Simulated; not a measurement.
**Te2Mo (layers cut from the bulk crystal): the gap up the ladder of methods**

Which level of theory is worth its cost for the gap of Te2Mo (layers cut from the bulk crystal)?

Main program and level: unnamed code; density functionals, hybrids and G0W0, plane waves, PAW.

### Step 1. Set-up

The cell holds 6 atoms: 4 Te and 2 Mo. Its edges and angles: a = 3.439 Å, b = 3.439 Å, c = 43.800 Å, α = 90.0°, β = 90.0°, γ = 120.0°. It derives from Te2Mo. Regions: layer 1, 3 atoms (2 Te and 1 Mo); layer 2, 3 atoms (2 Te and 1 Mo). Vacuum lies along c.

The structure was relaxed with PBEsol-D3(BJ). At the settings of the band run the largest force is still 0.12 eV/Å. The runs that relaxed it are not among those shown. Spin-orbit coupling is left out unless a step names it. The Coulomb interaction is cut off across the vacuum.

### Step 2. PBEsol on the 6×6×1 mesh

The cheap functional maps the bands first; the places of the edges decide which points the dearer methods must see.

This step: DFT, PBEsol, plane waves, PAW; PAW set soft_1.

File input.yaml:

```yaml
crystal:
  lattice:
    - [3.4390311384, 0.0, 0.0]
    - [-1.7195155692, 2.9782883303, 0.0]
    - [0.0, 0.0, 43.8]
  atoms:
    - { symbol: Te, position: [0.3333333333, 0.6666666667, 0.3824154895] }
    - { symbol: Mo, position: [0.6666666667, 0.3333333333, 0.4238373024] }
    - { symbol: Te, position: [0.3333333333, 0.6666666667, 0.4653428773] }
    - { symbol: Te, position: [0.6666666667, 0.3333333333, 0.5346571227] }
    - { symbol: Mo, position: [0.3333333333, 0.6666666667, 0.5761626976] }
    - { symbol: Te, position: [0.6666666667, 0.3333333333, 0.6175845105] }
  periodic: [true, true, false]
kpoints:
  mp_grid: { grid: [6, 6, 1] }
  band_path:
    path:
      - [0, 0, 0]
      - [0.5, 0, 0]
      - [0.3333333333333, 0.3333333333333, 0]
      - [0, 0, 0]
    npoints: 10
hamiltonian:
  xc: pbesol
  pseudopotentials: { kind: paw, paw: { folder: soft_1 }, xc_functional: pbe }
scf:
  occupations: { method: fermi_dirac, width: 0.02 }
  n_extra_bands: 6
output:
  eigenvalues: true
  forces: true
  stress: true
  write_density: true
  write_potential: true
  elf: true
  volumetric_format: npy
```

Started as:

```console
> dft run input.yaml --threads 2 --pin off --max-ram 73728MiB --backend cuda --events-out ev --progress --plain --runs-dir out --devices 1 --max-vram 13GiB
```

Numbers of over 12 decimals in the logs are rounded to 6 here.

The program printed:

```text
scf.n_extra_bands = 6 over 46 filled bands (N_el = 92.0): the run solves 52 bands
GPUs: using 1 of 1 available (devices: 1).
Engine: dft, x86_64-unknown-linux-gnu
Pseudopotentials: kind: paw
Pseudopotential: Te, paw, valence charge 16, recommended cutoff 420 eV (normal), soft_1/Te.paw
Pseudopotential: Mo, paw, valence charge 14, recommended cutoff 420 eV (normal), soft_1/Mo.paw
Functional definition: PBEsol
  exchange = pbesol_x
  correlation = pbesol_c
device memory: the entry about to start is reckoned to put 4.1 GiB on a device that reports 41.3 GiB free (of which the cap on the GPU budget leaves the run 13.0 GiB)
GPU FFT provider: cuFFT
GPU libraries: cuBLAS 13.8.2, cuFFT 12.4.0, cuSOLVER 12.3.4
Crystal: 6 atoms, lattice volume = 448.618 Å³
Basis set: ecut = 420 eV, 8715 PW (Γ), exchange–correlation on 48×48×600 points (8 copies of the dense FFT grid, shifted against one another)
Bands: 52, of which v1, the nominal top of the filled ones, is band 46 counted from 1 (45 counted from 0)
Symmetry: 12 space group operations
Space group: P-3m1 (ITA 164), of the structure as read, at distance tolerance 7.7e-5 Å
k-points: 7 of 36
Non-local potential: Te, projectors of the file, l = 0: 2, l = 1: 2, l = 2: 2, l = 3: 1
Non-local potential: Mo, projectors of the file, l = 0: 3, l = 1: 2, l = 2: 2, l = 3: 1
PAW form: soft (Blöchl's): semilocal exchange-correlation on the pseudo side does not see the compensation charge
PAW frozen core: Te, regenerated for the run's functional, and the local potential with it (the file was generated under x = pbe(κ = 0.804, μ = 0.219515), c = pbe(β = 0.066725))
PAW frozen core: Mo, regenerated for the run's functional, and the local potential with it (the file was generated under x = pbe(κ = 0.804, μ = 0.219515), c = pbe(β = 0.066725))
PAW one-centre angular grid: Te, 590 points (default); XC on 64 Gauss nodes
PAW one-centre angular grid: Mo, 590 points (default); XC on 64 Gauss nodes
Initial density: superposition of atomic densities (neutral atoms: chi_scale 0, normalization atom)
Initial wavefunctions: pseudopotential atomic-orbital guess
GPU buffer pool allocated for 172800 grid points (all kernels)
GPU transforms: local potential and band sums: pruned to the plane-wave sphere, on 24×24×300
Functional: x = pbesol(κ = 0.804, μ = 0.123457), c = pbesol(β = 0.046)
SCF iter   1: F=—  HF=-37404.383026 eV  |F-HF|=—  |Δ(HF+E_count)|=         —  Δρ=2.80e-2  dr2=4.67e0  ethr=3.10e-3  ⟨swp⟩=14.7  Hψ=2304  notcnv=0
preconditioner: auto → Resta (q_TF=auto, 2.095 Å⁻¹)  ε∞=3.3  [insulator: Δε(μ)=0.834 eV  Ē_g=6.994 eV  σ=0.020 eV  W_gap=1.00  n_scr=28 (ndim 8)  ℏωp=10.5 eV  f_vac=0.672  D(μ)=0.00/eV (n_scr^D=0)  ε∞_Penn≈3.3  vacuum switching on, ρ_ref=3.5e-3 e/Å³]
SCF iter   2: F=—  HF=-37403.325712 eV  |F-HF|=—  |Δ(HF+E_count)|=    1.06e0  Δρ=1.21e-2  dr2=2.57e0  ethr=3.10e-3  ⟨swp⟩=3.7  Hψ=766  notcnv=0  defer=10
SCF iter   3: F=—  HF=-37403.091558 eV  |F-HF|=—  |Δ(HF+E_count)|=   2.34e-1  Δρ=1.00e-2  dr2=7.43e-1  ethr=2.79e-3  ⟨swp⟩=3.6  Hψ=571  notcnv=0  defer=10
SCF iter   4: F=—  HF=-37402.986456 eV  |F-HF|=—  |Δ(HF+E_count)|=   1.05e-1  Δρ=3.28e-3  dr2=5.39e-2  ethr=8.08e-4  ⟨swp⟩=2.7  Hψ=632  notcnv=0  defer=10
SCF iter   5: F=—  HF=-37402.979034 eV  |F-HF|=—  |Δ(HF+E_count)|=   7.42e-3  Δρ=6.54e-4  dr2=4.17e-3  ethr=5.86e-5  ⟨swp⟩=4.3  Hψ=889  notcnv=0  defer=10
SCF iter   6: F=—  HF=-37402.979062 eV  |F-HF|=—  |Δ(HF+E_count)|=   2.75e-5  Δρ=3.56e-4  dr2=3.09e-3  ethr=4.53e-6  ⟨swp⟩=3.6  Hψ=634  notcnv=0  defer=10
SCF iter   7: F=—  HF=-37402.978991 eV  |F-HF|=—  |Δ(HF+E_count)|=   7.10e-5  Δρ=2.06e-4  dr2=2.35e-4  ethr=3.36e-6  ⟨swp⟩=3.1  Hψ=555  notcnv=0  defer=10
SCF iter   8: F=—  HF=-37402.978722 eV  |F-HF|=—  |Δ(HF+E_count)|=   2.69e-4  Δρ=4.47e-5  dr2=4.59e-5  ethr=2.55e-7  ⟨swp⟩=4.4  Hψ=899  notcnv=0  defer=10
SCF iter   9: F=—  HF=-37402.979192 eV  |F-HF|=—  |Δ(HF+E_count)|=   4.70e-4  Δρ=2.16e-5  dr2=5.13e-6  ethr=4.99e-8  ⟨swp⟩=2.6  Hψ=491  notcnv=0  defer=10
SCF iter  10: F=—  HF=-37402.979192 eV  |F-HF|=—  |Δ(HF+E_count)|=   5.83e-7  Δρ=4.30e-6  dr2=2.87e-7  ethr=5.58e-9  ⟨swp⟩=3.6  Hψ=796  notcnv=0  defer=10
SCF iter  11: F=-37402.979192 eV  HF=-37402.979192 eV  |F-HF|=5.14e-9  |Δ(HF+E_count)|=   4.59e-8  Δρ=1.21e-6  dr2=1.95e-8  ethr=1.09e-10  ⟨swp⟩=28.6  Hψ=4159  notcnv=0
SCF 1 converged in 11 iterations: F = -37402.979192 eV  dr2 = 1.95e-8
[...]
device memory: the entry about to start is reckoned to put 2.9 GiB on a device that reports 41.2 GiB free (of which the cap on the GPU budget leaves the run 13.0 GiB)
NSCF: frozen V_eff on 31 k-points
WARN: The output density's exchange-correlation potential varies sharply where the density is thin. Do not read a vacuum level from v_tot or v_xc, or from such a field of the output density. On a cell that repeats whose density bears no net charge and no dipole along the vacuum's axis use v_es (v_loc + v_h of the components); under efield.dipole_correction with no amplitude use v_es + v_field, which holds any externa [...]
SCF converged after 11 iterations
Free energy (F): -37402.979192 eV
Harris-Foulkes:  -37402.979192 eV  (|F-HF|=5.14e-9)
Internal energy: -37402.979192 eV  (E = F + TS)
E sigma→0 (E₀):  -37402.979192 eV
Fermi energy:    -4.225286 eV
--- Per-component energies (eV) ---
  E_band       = -2725.310545
  E_kinetic    = 1543.510235
  E_local      = -508244.782238  (includes V_loc(G=0)·N_el)
  E_nonlocal   = 579.032624
  E_hartree    = 253080.101470
  E_xc         = -839.660358
  E_vxc        = -850.306119  (∫ρ·V_xc dr)
  E_paw        = -24687.136847  (= ΣΔE_a)
  E_vpaw       = -1912.994675  (= ΣTr[D̂ρ^β])
  E_aug_tail   = 0.000444  (compensation charges beyond the density's cutoff)
  E_ewald      = 241164.037632
  E_core_change = 1.917845  (= ΣΔE_core)
  E_smearing   = -0.000000  (= −TS)
  E_closure    = 0.000000  (closes the sum)
  Σ components = -37402.979192   (vs F -37402.979192, Δ=0.00e0)
--- Forces (eV/Å), atoms counted from 1 ---
  atom   1  Te    -0.00000000     0.00000000    -0.11773304
  atom   2  Mo    -0.00000000    -0.00000000    -0.08516375
  atom   3  Te     0.00000000     0.00000000    -0.03937056
  atom   4  Te     0.00000000    -0.00000000     0.03937056
  atom   5  Mo    -0.00000000     0.00000000     0.08516375
  atom   6  Te     0.00000000    -0.00000000     0.11773304
  max |Σ_I F_I| component: 3.24e-17 eV/Å
--- 2D stress c σ (N/m, compression-positive) ---
        4.498844       0.000000       0.000000
        0.000000       4.498844       0.000000
        0.000000       0.000000       0.000000
  P = ½ c Tr σ = 4.4988 N/m
--- Band table (eV; the first three rows and the last of 7) ---
  k-point 0: bands = [... 42 lower, -5.6635, -5.6310, -5.6310, -4.5846, -1.6004 (-1.6004°), -1.6004 (-1.6004°), -1.4182, -1.4182, ... 2 higher]
  k-point 1: bands = [... 42 lower, -5.9242, -5.6845, -5.6575, -5.0454, -2.7771, -2.6589, -2.4680, -2.3253, ... 2 higher]
  k-point 2: bands = [... 42 lower, -6.0456, -5.8760, -5.4425, -5.3026, -3.4843, -3.1610, -3.0701, -2.8456, ... 2 higher]
  k-point 6: bands = [... 42 lower, -6.7026, -6.7026, -5.0391, -4.8098, -3.5502, -3.5502, -3.5195, -2.7922, ... 2 higher]
  ° read free of the cell's end (the report's vacuum.weakly_bound_levels)
```

The job ended after 8.2 s (1 × NVIDIA H100 80GB HBM3 (shared by 6 runs) with 2 threads of AMD EPYC 7R13 (Zen 3), shared host; peak memory 1.1 GiB; 7.2 s of CPU time).

This step gave:

```
filled bands                    : 46
gap                             : 0.6483 eV
valence top at                  : Γ
conduction bottom at            : k = (0.200, 0.200, 0.000)
least direct gap                : 1.260 eV
cell height                     : 43.8 Å
thickness between outer atoms   : 10.30 Å
ionisation potential (top face) : 4.585 eV
electron affinity (top face)    : 3.936 eV
```

The gap is indirect, with the least direct gap 0.61 eV higher.

### Step 3. PBEsol+SOC on the 6×6×1 mesh

Spin-orbit coupling can split or shift the edges; a non-collinear run measures by how much.

This step: DFT, PBEsol with spin-orbit coupling, plane waves, PAW; PAW set soft_1.

Changes to input.yaml since step 2:

```diff
@@ -17,13 +17,16 @@
     path:
-      - [0, 0, 0]
-      - [0.5, 0, 0]
-      - [0.3333333333333, 0.3333333333333, 0]
-      - [0, 0, 0]
-    npoints: 10
+      - [0.0, 0.0, 0.0]
+      - [0.5, 0.0, 0.0]
+      - [0.3333333333, 0.3333333333, 0.0]
+      - [0.2, 0.2, 0.0]
+    npoints: 1
 hamiltonian:
   xc: pbesol
-  pseudopotentials: { kind: paw, paw: { folder: soft_1 }, xc_functional: pbe }
+  pseudopotentials: { kind: paw_fr, paw: { folder: soft_1 }, xc_functional: pbe }
 scf:
   occupations: { method: fermi_dirac, width: 0.02 }
-  n_extra_bands: 6
+  n_extra_bands: 12
+magnetization:
+  noncollinear: true
+  spin_orbit: true
 output:
@@ -32,5 +35 @@
   stress: true
-  write_density: true
-  write_potential: true
-  elf: true
-  volumetric_format: npy
```

The program printed:

```text
[...]
GPUs: using 1 of 1 available (devices: 1).
[...]
non-collinear run that drives no moment, with spin-orbit: no starting moment large enough to seed its density (crystal.atoms[].spin), no starting occupations that ask for one, no magnetisation constraint and no magnetic field, so the semilocal B_xc is pinned to zero
[...]
GPU FFT provider: cuFFT
GPU libraries: cuBLAS 13.8.2, cuFFT 12.4.0, cuSOLVER 12.3.4
Crystal: 6 atoms, lattice volume = 448.618 Å³
Basis set: ecut = 420 eV, 8715 PW (Γ), exchange–correlation on 48×48×600 points (8 copies of the dense FFT grid, shifted against one another)
Bands: 104, of which v1, the nominal top of the filled ones, is band 92 counted from 1 (91 counted from 0)
Symmetry: 12 space group operations + 12 with time reversal
[...]
k-points: 7 of 36
[...]
atom   4  Te    -0.00000000    -0.00000000     0.02797079
  atom   5  Mo     0.00000000     0.00000000     0.08566947
  atom   6  Te     0.00000000    -0.00000000     0.12983346
  max |Σ_I F_I| component: 3.01e-17 eV/Å
--- 2D stress c σ (N/m, compression-positive) ---
        4.593790       0.000000       0.000000
        0.000000       4.593790       0.000000
        0.000000       0.000000       0.000000
  P = ½ c Tr σ = 4.5938 N/m
--- Band table (eV; the first three rows and the last of 7) ---
  k-point 0: bands = [... 88 lower, -5.5009, -5.5009, -4.5704, -4.5704, -1.9329 (-1.9329°), -1.9329 (-1.9329°), -1.7687 (-1.7687°), -1.7687 (-1.7687°), ... 8 higher]
  k-point 1: bands = [... 88 lower, -5.5482, -5.5482, -5.0182, -5.0182, -2.7995, -2.7995, -2.6898, -2.6898, ... 8 higher]
  k-point 2: bands = [... 88 lower, -5.3938, -5.3938, -5.2659, -5.2659, -3.4617, -3.4617, -3.1606, -3.1606, ... 8 higher]
  k-point 6: bands = [... 88 lower, -5.0575, -5.0575, -4.7497, -4.7497, -3.5595, -3.5595, -3.5576, -3.5576, ... 8 higher]
  ° read free of the cell's end (the report's vacuum.weakly_bound_levels)
[key lines of the parts left out:]
SCF converged after 12 iterations
Magnetization: |M| = 0.0000 μB,  M = (+0.0000, +0.0000, +0.0000) μB
Free energy (F): -37415.863011 eV
Fermi energy:    -4.206939 eV
```

Run time: 7.8 s. Hardware: 1 × NVIDIA H100 80GB HBM3 (shared by 6 runs) with 2 threads; peak memory 1.2 GiB; 9.9 s of CPU time.

Numbers from this step:

* gap: 0.6569 eV
* valence top at: Γ
* conduction bottom at: k = (0.200, 0.200, 0.000)
* least direct gap: 1.190 eV
* cell height: 43.8 Å
* thickness between outer atoms: 10.30 Å
* ionisation potential (top face): 4.570 eV
* electron affinity (top face): 3.913 eV

The gap stands +0.01 eV against PBEsol.

### Step 4. HSE06 on the 6×6×1 mesh

HSE06 mixes in a quarter of exact exchange at short range. Exchange couples all pairs of k points, which makes a full band path dear, so levels are read on the mesh and at chosen points.

This step: DFT, HSE06, plane waves, PAW; PAW set soft_1.

Changes to input.yaml since step 3:

```diff
@@ -23,13 +23,8 @@
 hamiltonian:
-  xc: pbesol
-  pseudopotentials: { kind: paw_fr, paw: { folder: soft_1 }, xc_functional: pbe }
+  xc: hse06
+  pseudopotentials: { kind: paw, paw: { folder: soft_1 } }
 scf:
-  occupations: { method: fermi_dirac, width: 0.02 }
-  n_extra_bands: 12
-magnetization:
-  noncollinear: true
-  spin_orbit: true
+  occupations: { method: fixed }
+  n_extra_bands: 6
 output:
   eigenvalues: true
-  forces: true
-  stress: true
```

The program printed:

```text
[...]
GPUs: using 1 of 1 available (devices: 1).
[...]
davidson cushion auto → on  (no smearing: the cushion is to keep the highest requested band from converging to the state above it; pin scf.eigensolver.cushion to override)
[...]
GPU FFT provider: cuFFT
GPU libraries: cuBLAS 13.8.2, cuFFT 12.4.0, cuSOLVER 12.3.4
Crystal: 6 atoms, lattice volume = 448.618 Å³
Basis set: ecut = 420 eV, 8715 PW (Γ)
[...]
k-point 0: bands = [... 42 lower, -6.0503, -6.0110, -6.0110, -4.8292, -1.2582, -1.2582, -1.0547, -1.0547, ... 2 higher]
  k-point 1: bands = [... 42 lower, -6.3454, -6.0882, -6.0435, -5.3560, -2.4855, -2.3636, -2.1376, -2.0110, ... 2 higher]
  k-point 2: bands = [... 42 lower, -6.4717, -6.2856, -5.8365, -5.6786, -3.2438, -2.8978, -2.8492, -2.6046, ... 2 higher]
  k-point 6: bands = [... 42 lower, -7.2684, -7.2684, -5.2988, -5.0520, -3.3286, -3.3286, -3.3108, -2.4998, ... 2 higher]
  the weakly bound empty levels are not read free of the cell's end (exact_exchange)
[key lines of the parts left out:]
Free energy (F): -37855.407859 eV
Fermi energy:    -4.829169 eV
```

Wall time 34 s (1 × NVIDIA H100 80GB HBM3 (shared by 6 runs) with 2 threads); peak memory 2 GiB.

Numbers from this step:

- gap: 1.051 eV
- valence top at: Γ
- conduction bottom at: k = (0.200, 0.200, 0.000)
- least direct gap: 1.723 eV
- ionisation potential (top face): 4.829 eV
- electron affinity (top face): 3.778 eV

The gap stands +0.40 eV against PBEsol.

(Continued in part 2 of 2.)

[Paths, hosts, dates, memory and timing lines, banners, echoed tables and standing remarks are left out of the program output.]

[Logs are printed without paths, hosts, clocks, repeated set-up lines and the standing remarks that a program may print on its own settings, such as how far it seeks lower states.]

[Runs of the session that timed out or met a known fault of the program may be left out.]

[Cells called generated may have been cut or substituted from an entry of the Crystallography Open Database or the Materials Project.]

[Hosts, paths, dates, database ids (printed as entryN), source tags and the programs' standing remarks are cut or masked in the printed files.]
